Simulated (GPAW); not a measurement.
Computed results, one entry a study.

```json
{"subject": "How AlAs absorbs and reflects light", "lattice_ang": [[0.0, 2.8304, 2.8304], [2.8304, -0.0, 2.8304], [2.8304, 2.8304, -0.0]], "atoms": [["As", 0.75, 0.75, 0.75], ["Al", 0.0, 0.0, 0.0]], "method": "DFT, PBE, plane-wave PAW (GPAW data sets), scalar-relativistic, RPA, optical limit (and 2 further levels or steps)", "program": "GPAW 26.7.0", "settings_of_one_run": "response mesh 11×11×11, line width 0.2 eV, local field cutoff 60 eV, cutoff 500 eV, RPA kernel", "cost": "3 runs, 46 s in all on 1 thread of Arm Neoverse V2, shared host (the runs of this entry)", "notes": "Excitons and phonon-assisted transitions are missing; PBE gaps are as a rule too small, which pulls the onset down and ε∞ up.", "results": {"electronic_dielectric_constant_eps_infinity_mean_over_x_y_and_z_by_symmetry_where_fewer_were_run_rpa": "8.59", "main_peak_of_im_epsilon_first_axis": "4.27 eV", "centre_of_weight_of_the_strongest_loss_peak_in_the_window_first_axis": "15.8 eV"}}
```

```json
{"subject": "How GaP absorbs and reflects light", "lattice_ang": [[0.0, 2.7252, 2.7252], [2.7252, -0.0, 2.7252], [2.7252, 2.7252, -0.0]], "atoms": [["Ga", 0.0, 0.0, 0.0], ["P", 0.75, 0.75, 0.75]], "method": "DFT, PBE, plane-wave PAW (GPAW data sets), scalar-relativistic, RPA, optical limit (and 2 further levels or steps)", "program": "GPAW 26.7.0", "settings_of_one_run": "response mesh 11×11×11, line width 0.2 eV, local field cutoff 60 eV, cutoff 500 eV, RPA kernel", "cost": "3 runs, 24 s in all on 1 thread of Arm Neoverse V2, shared host (the runs of this entry)", "notes": "Excitons and phonon-assisted transitions are missing; PBE gaps are as a rule too small, which pulls the onset down and ε∞ up. Distinct maxima of Im ε, read by a parabola through the highest points, lie at 2.89 eV (8.9), 4.46 eV (22) and 5.33 eV (15).", "results": {"electronic_dielectric_constant_eps_infinity_mean_over_x_y_and_z_by_symmetry_where_fewer_were_run_rpa": "9.55", "main_peak_of_im_epsilon_first_axis": "4.46 eV", "centre_of_weight_of_the_strongest_loss_peak_in_the_window_first_axis": "17.3 eV"}}
```

```json
{"subject": "SrO: optical spectrum from first principles", "lattice_ang": [[0.0, 2.5663, 2.5663], [2.5663, 0.0, 2.5663], [2.5663, 2.5663, 0.0]], "atoms": [["Sr", 0.5, 0.5, 0.5], ["O", 0.0, 0.0, 0.0]], "method": "DFT, PBE, plane-wave PAW (GPAW data sets), scalar-relativistic, RPA, optical limit (and 2 further levels or steps)", "program": "GPAW 26.7.0", "settings_of_one_run": "response mesh 12×12×12, line width 0.15 eV, local field cutoff 60 eV, cutoff 500 eV, RPA kernel", "cost": "3 runs, 33 s in all on 1 thread of Arm Neoverse V2, shared host (the runs of this entry)", "notes": "The database entry behind the starting cell differs from later determinations by our own check (about 0.5 % short). In this version of GPAW the matrix elements of the optical limit are incomplete, which can lower ε − 1 by up to a tenth where first-row anions or d states rule, and shift it by more in d metals. Excitons and phonon-assisted transitions are missing; PBE gaps are as a rule too small, which pulls the onset down and ε∞ up. Distinct maxima of Im ε, read by a parabola through the highest points, lie at 6.00 eV (2.6), 7.61 eV (3.6), 8.02 eV (3.6) and 9.38 eV (4.9).", "results": {"electronic_dielectric_constant_eps_infinity_mean_over_x_y_and_z_by_symmetry_where_fewer_were_run_rpa": "3.58", "main_peak_of_im_epsilon_first_axis": "9.38 eV", "centre_of_weight_of_the_strongest_loss_peak_in_the_window_first_axis": "15.1 eV"}}
```

[Machine, clock and banner lines and Python warnings are left out of the logs.]

[Logs are printed without paths, hosts, clocks, repeated set-up lines and the standing remarks that a program may print on its own settings, such as how far it seeks lower states.]

[Hosts, paths, dates, database ids (printed as entryN), source tags and the programs' standing remarks are cut or masked in the printed files.]
